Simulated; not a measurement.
# Pb_Si (+1) in a 72-atom cell of SiO2 (P3_121), part 2 of 2

One charge state (+1) of a substitutional impurity in SiO2 (P3_121), run in a cell of 72 host atoms with 1 Si taken out and 1 Pb put in.

Plane-wave PAW DFT, r2SCAN; relaxation and single points of a defect supercell at fixed charge in a uniform background.

So far: The structure; Relaxing the atoms, r2SCAN.

## (2) Relaxing the atoms, r2SCAN (continued)

Level of this step: plane-wave PAW DFT, r2SCAN; relaxation of all atoms of a defect supercell at fixed charge in a uniform background; PAW set soft_1.

Relaxation path:

| step | energy less that of the first step (eV) | largest force component (eV/Å) |
| --- | --- | --- |
| 1 | 0.0000 | 23.1580 |
| 2 | -11.7928 | 6.5455 |
| 3 | -14.4465 | 5.1899 |
| 4 | -16.2359 | 1.5854 |
| 5 | -16.5780 | 0.3458 |
| 6 | -16.6224 | 0.1566 |
| 7 | -16.6280 | 0.0577 |
| 8 | -16.6280 | 0.0728 |
| 9 | -16.6280 | 0.0576 |
| 10 | -16.6293 | 0.0340 |
| 11 | -16.6291 | 0.0526 |
| 12 | -16.6293 | 0.0339 |
| 13 | -16.6291 | 0.0526 |
| 14 | -16.6306 | 0.0276 |
| 15 | -16.6311 | 0.0186 |
| 16 | -16.6311 | 0.0185 |

Relaxation steps 8, 11, 13 were tried and not accepted.

The atoms that moved most (Å, from the sites as typed, ahead of the random displacement, the mean shift of all atoms taken out):

| atom | dx | dy | dz | length |
| --- | --- | --- | --- | --- |
| O14 | -0.136 | 0.527 | -0.054 | 0.547 |
| O9 | 0.518 | 0.166 | 0.046 | 0.546 |
| O16 | -0.204 | -0.011 | 0.409 | 0.457 |
| O4 | 0.092 | -0.193 | -0.403 | 0.456 |
| O34 | -0.189 | 0.230 | 0.165 | 0.340 |
| O40 | 0.286 | -0.055 | -0.155 | 0.330 |
| Si30 | -0.153 | 0.197 | 0.057 | 0.256 |
| Si38 | 0.244 | -0.030 | -0.056 | 0.252 |

The largest force component ends at 0.0185 eV/Å, within the tolerance of 0.02 eV/Å. The energy fell by 16.63 eV, counted from the randomly displaced start.

Neighbours of Pb10 at the end:

| atom | distance (Å) |
| --- | --- |
| O14 | 2.013 |
| O9 | 2.014 |
| O16 | 2.027 |
| O4 | 2.028 |
| Si12 | 3.212 |
| Si2 | 3.213 |
| Si38 | 3.251 |
| Si30 | 3.252 |

## (3) Levels and charges at this geometry

The relaxed structure is kept and the sampling changed to a 2×2×2 shifted mesh. This run also reports how far each state near the gap is spread, and the spin density at the nuclei.

The sampling is now a 2×2×2 shifted mesh.

Input file qp1_M1.point/input.yaml:

```yaml
crystal:
  checkpoint: "../qp1_M1.relax.run"
  host: checkpoint
total_charge: 1
basis:
  ecutwfc: 500
  xc_grid: 2
hamiltonian:
  xc: r2scan
  pseudopotentials: { kind: paw, paw: { folder: soft_1 } }
kpoints:
  mp_grid: { grid: [2, 2, 2], shift: [0.5, 0.5, 0.5] }
magnetization:
  spin_polarized: true
  initial_magnetization: 1
  spin_locking: { lock_magnetization: hard }
scf:
  occupations: { method: fermi_dirac, width: 0.01 }
  max_iter: 60
output:
  forces: true
  eigenvalues: true
  charged_corrections:
    epsilon: [2.49, 2.49, 2.52]
    static_epsilon: [4.64, 4.64, 4.86]
    defect_position: [0.265514, 0.265514, 0.5]
  eigenstates: { localisation: true }
  populations: true
  efg: {}
checkpoint:
  read: "../qp1_M1.relax.run"
  write: "../qp1_M1.point.run"
  compress: false
  write_wavefunctions: false
  write_every: 100000
```

On the command line:

```sh
$ dft run input.yaml --threads 4 --pin off --max-ram 15073MiB --backend cpu --events-out ev --progress --plain --runs-dir out
```

Numbers of over 12 decimals in the logs are rounded to 6 here.

Output:

```text
[...]
crystal.checkpoint: the structure is that of <dir>, a `relax` run, at its step 16: its result, under r2scan at a charge of 1 e; 72 atoms read, 0 with a starting moment; crystal.structure_sha256 for this input is
Pb: output.efg is read without spin–orbit coupling, which moves field gradients at and beside such atoms by some per cent and up to a factor of two; PAW files take it under magnetization.noncollinear and magnetization.spin_orbit
[...]
Crystal: 72 atoms, lattice volume = 908.797 Å³
Basis set: ecut = 500 eV, 23025 PW (Γ), exchange–correlation on 144×144×160 points (8 copies of the dense FFT grid, shifted against one another)
Bands: 269, of which v1, the nominal top of the filled ones, is band 197 counted from 1 (196 counted from 0)
Symmetry: 1 space group operations
[...]
k-points: 4 of 8 (time reversal used)
[...]
Stability of the state it starts from, as read at its close in the collinear treatment: not read, because the mixer in use, unlike msr1, does not test its closes by its own steps (another_mixer); its run was given moments
Starting moments: Σ|m| = 1 μB on 72 of 72 sites; this step starts from the density that it was given
[...]
SCF iter   1: F=—  HF=-54000.529031 eV  |F-HF|=—  |Δ(HF+E_count)|=         —  Δρ=1.72e-3 (↑4.60e-5 ↓1.72e-3)  dr2=3.52e-2  dr2_τ=4.85e-4  dr2_m=6.14e-3  M=1.000 μB ∫|m|=1.166 μB  β_m=1.20  ethr=9.36e-6  ⟨swp⟩=7.0  Hψ=16209  notcnv=0
[...]
spin=Collinear: Kerker preconditioning applied to the charge; magnetization (m = ρ↑ − ρ↓) channel mixes plain (no charge-response kernel on spin).
SCF iter   2: F=—  HF=-54000.527946 eV  |F-HF|=—  |Δ(HF+E_count)|=   1.08e-3  Δρ=7.43e-4 (↑5.83e-4 ↓7.43e-4)  dr2=2.68e-2  dr2_τ=5.28e-5  dr2_m=1.34e-4  M=1.000 μB ∫|m|=1.160 μB  β_m=1.20  ethr=8.97e-6  ⟨swp⟩=3.0  Hψ=3510  notcnv=0  κ⁻¹=1.0e0(r=1)
[...]
SCF iter  22: F=-54000.527851 eV  HF=-54000.527851 eV  |F-HF|=8.18e-9  |Δ(HF+E_count)|=   2.41e-8  Δρ=7.46e-7 (↑6.21e-7 ↓7.46e-7)  dr2=1.75e-8  dr2_τ=1.32e-10  dr2_m=2.74e-10  M=1.000 μB ∫|m|=1.159 μB  ethr=1.06e-11  ⟨swp⟩=4.0  Hψ=6109  notcnv=0
SCF 1 converged in 22 iterations: F = -54000.527851 eV  dr2 = 1.75e-8
[...]
this state was not tested for a lower state beside it, because the mixer in use, unlike msr1, does not test its closes by its own steps (another_mixer; see scf.mixing.algorithm and scf.lower_state_search)
SCF converged after 22 iterations
Magnetization: 1.0000 μB (197.0000 up, 196.0000 down)
Absolute magnetization: 1.1588 μB (∫|ρ↑−ρ↓|, with the PAW one-centre terms)
[...]
Per-site moments (μB) at R_I (Å): [(-0.000604644, 0.665777), (-0.00053658, 0.662078), (-0.000534136, 0.663520), [... 69 left out ...]
Free energy (F): -54000.527851 eV
[...]
Internal energy: -54000.515937 eV  (E = F + TS)
E sigma→0 (E₀):  -54000.521894 eV
Entropy (-TS):   -0.011913 eV (-0.165 meV/atom)
Fermi energy:    2.279902 (↑ 4.001810, ↓ 2.279878) eV
[...]
--- Forces (eV/Å), atoms counted from 1 ---
  atom   1  Si    -0.00054822    -0.00403805    -0.01722546
  atom   2  Si    -0.00597677    -0.06548731    -0.04820614
  [... 1 atom left out ...]
  atom   4  O      0.00260290     0.00733503     0.02999681
  [... 4 atoms left out ...]
  atom   9  O      0.01173337    -0.00090913    -0.00115052
  atom  10  Pb     0.01058371    -0.00691192    -0.04533900
  [... 1 atom left out ...]
  atom  12  Si    -0.01727235    -0.09764373     0.05255528
  [... 1 atom left out ...]
  atom  14  O      0.00332908     0.02534162    -0.00754399
  [... 1 atom left out ...]
  atom  16  O     -0.01289037     0.01044509     0.00718849
  [... 13 atoms left out ...]
  atom  30  Si    -0.01332880    -0.05581662     0.05249287
  [... 1 atom left out ...]
  atom  32  O      0.00632033     0.03207573     0.00627612
  [... 5 atoms left out ...]
  atom  38  Si    -0.00257763    -0.02472164    -0.02989283
  [... 34 atoms left out ...]
  max |Σ_I F_I| component: 1.18e-3 eV/Å
--- PAW observables at the nuclei: V_zz in 10²¹ V/m², potentials from the cell's mean, atoms counted from 1 ---
  [... 2 lines on atoms farther from the defect left out ...]
  atom   2  Si V_zz =    -0.781502   η = 0.4529   by run symmetry: allowed
            electrostatic potential = -1354.715683 V   contact ρ = 12845.704017 e/Å³   contact ρ_s (e/Å³): all electrons -0.030373, valence -0.029675
  [... 2 lines on atoms farther from the defect left out ...]
  atom   4  O  V_zz =   +10.936451   η = 0.6010   by run symmetry: allowed
[...]
atom   9  O  V_zz =   +10.988383   η = 0.4395   by run symmetry: allowed
[...]
atom  10  Pb V_zz =    -5.760718   η = 0.5703   by run symmetry: allowed
[...]
atom  12  Si V_zz =    -0.805405   η = 0.4507   by run symmetry: allowed
[...]
atom  14  O  V_zz =   +10.962813   η = 0.4342   by run symmetry: allowed
[...]
atom  16  O  V_zz =   +10.889292   η = 0.5858   by run symmetry: allowed
[...]
atom  30  Si V_zz =    -1.159908   η = 0.5587   by run symmetry: allowed
[...]
atom  32  O  V_zz =    +8.548247   η = 0.2781   by run symmetry: allowed
[...]
atom  38  Si V_zz =    -1.141666   η = 0.5361   by run symmetry: allowed
[...]
F Makov-Payne    = n/a  (the rows are of the electrons' constant alone; dft place-levels tells what screens the charge)
[...]
--- Band table (eV; the first three rows and the last of 8) ---
[...]
[... further k-points left out ...]
--- Löwdin populations: 72 sites ---
  site symbol       q [e]    m [muB]
     0     Si      2.1876    -0.0046
     1     Si      2.2205    -0.0038
  [... 1 atom left out ...]
     3      O      6.7456     0.0359
  [... 4 atoms left out ...]
     8      O      6.7437     0.0448
     9     Pb     12.1963    -0.0067
  [... 1 atom left out ...]
    11     Si      2.2210    -0.0038
  [... 1 atom left out ...]
    13      O      6.7441     0.0454
  [... 1 atom left out ...]
    15      O      6.7462     0.0345
  [... 13 atoms left out ...]
    29     Si      2.2185    -0.0051
  [... 1 atom left out ...]
    31      O      6.7819     0.0146
  [... 5 atoms left out ...]
    37     Si      2.2182    -0.0050
  [... 34 atoms left out ...]
  spilling = 0.013163 (of n_electrons = 393.000000)
```

Elapsed: 8.4 min, on 4 threads of Arm Neoverse V1, shared host; peak memory 6.3 GiB.

Under r2SCAN at a 2×2×2 shifted mesh the largest force component on this structure is 0.12 eV/Å, so it isn't at rest in these settings.

States next to the filling edge at the first k-point, on the run's own zero (eigenstates.tsv). The participation number counts the atoms that a state is spread over, of 72; bands count from 0.

| spin | band | energy (eV) | occupation | participation | largest share on | share |
| --- | --- | --- | --- | --- | --- | --- |
| down | 190 | 2.121 | 1.00 | 30.3 | O9 | 0.10 |
| down | 191 | 2.168 | 1.00 | 33.6 | O33 | 0.06 |
| down | 192 | 2.180 | 1.00 | 32.4 | O70 | 0.07 |
| down | 193 | 2.223 | 1.00 | 38.4 | O4 | 0.06 |
| down | 194 | 2.233 | 0.99 | 37.6 | O9 | 0.05 |
| down | 195 | 2.265 | 0.81 | 30.3 | O14 | 0.09 |
| down | 196 | 2.294 | 0.19 | 39.5 | O63 | 0.05 |
| down | 197 | 5.837 | 0.00 | 5.3 | Pb10 | 0.34 |
| down | 198 | 9.828 | 0.00 | 66.5 | O59 | 0.02 |
| down | 199 | 10.271 | 0.00 | 35.8 | Pb10 | 0.09 |
| down | 200 | 10.427 | 0.00 | 45.1 | Pb10 | 0.06 |
| up | 191 | 2.093 | 1.00 | 35.7 | O33 | 0.06 |
| up | 192 | 2.115 | 1.00 | 32.0 | O70 | 0.08 |
| up | 193 | 2.153 | 1.00 | 36.5 | O14 | 0.06 |
| up | 194 | 2.179 | 1.00 | 33.7 | O4 | 0.07 |
| up | 195 | 2.184 | 1.00 | 36.4 | O67 | 0.06 |
| up | 196 | 2.211 | 1.00 | 41.5 | O63 | 0.04 |
| up | 197 | 5.802 | 0.00 | 5.3 | Pb10 | 0.34 |
| up | 198 | 9.816 | 0.00 | 66.6 | O59 | 0.02 |
| up | 199 | 10.255 | 0.00 | 35.5 | Pb10 | 0.09 |
| up | 200 | 10.413 | 0.00 | 45.1 | Pb10 | 0.06 |
| up | 201 | 10.762 | 0.00 | 53.7 | O72 | 0.04 |

Löwdin populations of the atoms near the centre, and their excess over far atoms of the same element, which can also hold differences between inequivalent host sites (the log counts sites from 0):

| atom | distance from the centre (Å) | electrons | excess |
| --- | --- | --- | --- |
| Pb10 | 0.15 | 12.196 | - |
| O4 | 1.94 | 6.746 | -0.030 |
| O16 | 1.94 | 6.746 | -0.030 |
| O9 | 2.10 | 6.744 | -0.032 |
| O14 | 2.11 | 6.744 | -0.032 |
| Si12 | 3.14 | 2.221 | 0.030 |
| Si2 | 3.14 | 2.220 | 0.029 |
| Si38 | 3.29 | 2.218 | 0.027 |

The atoms' spheres hold 0.83 of the 1 μB, none over 0.04 μB.

Isotropic hyperfine couplings from the contact spin densities (Fermi contact term with core polarisation, no dipolar part), the largest:

| atom | isotope | distance from the centre (Å) | contact spin density (e/Å³) | A (MHz) |
| --- | --- | --- | --- | --- |
| Pb10 | 207Pb | 0.15 | -2.03 | -284.9 |
| Si37 | 29Si | 7.27 | -0.0414 | 5.4 |
| Si30 | 29Si | 3.30 | -0.0403 | 5.3 |
| Si38 | 29Si | 3.29 | -0.0395 | 5.2 |
| Si19 | 29Si | 7.27 | -0.0367 | 4.8 |
| Si47 | 29Si | 4.37 | -0.0358 | 4.7 |
| Si21 | 29Si | 4.37 | -0.0335 | 4.4 |
| Si11 | 29Si | 4.32 | -0.0333 | 4.4 |
| Si20 | 29Si | 4.87 | -0.0327 | 4.3 |
| Si3 | 29Si | 4.31 | -0.0327 | 4.3 |

## (4) What came out

```yaml
charge: +1
total_moment: 1.00 μB, locked in the input
energy_gained_in_the_first_finished_relaxation_of_this_state_as_set_up: 16.63 eV, from the randomly displaced start
largest_displacement_from_the_ideal_sites: 0.55 Å
neighbours_of_pb10: O 2.01, O 2.01, O 2.03, O 2.03, Si 3.21, Si 3.21, Si 3.25, Si 3.25 Å
move_of_pb10_off_its_site: 0.15 Å
states_at_the_filling_edge: filled in part
```

What this shows: At charge +1 the cell relaxes by 16.63 eV from its start (a figure that depends in part on that start) in its first finished relaxation; after the last one (r2SCAN) atoms stand up to 0.55 Å from the ideal sites. The energy fell by 16.631 eV from the randomly displaced start; against the sites as typed, O14 ends farthest off, by 0.55 Å, once the mean shift is taken out. Under r2SCAN at a 2×2×2 shifted mesh, some levels at the filling edge are filled in part, under a smearing of 0.01 eV. Under r2SCAN the spin or a carrier reads as spread out; as far as it is, those hyperfine couplings shrink as the cell grows and aren't those of a centre alone. What this leaves open: r2SCAN makes the gap too small and tends to spread out bound carriers; spin–orbit coupling, which can matter with heavy atoms, is left out; force components of up to 0.12 eV/Å remain in a run at the final settings.

[Logs are printed without paths, hosts, clocks, repeated set-up lines and the standing remarks that a program may print on its own settings, such as how far it seeks lower states.]

[Hosts, paths, dates, database ids (printed as entryN), source tags and the programs' standing remarks are cut or masked in the printed files.]

[A defect's name tells the site on which it was built; relaxed atoms can leave that site.]

[For some hosts the program warned that the k-mesh of the response run may be too coarse for force constants and the static dielectric constant; such warnings are not shown here.]
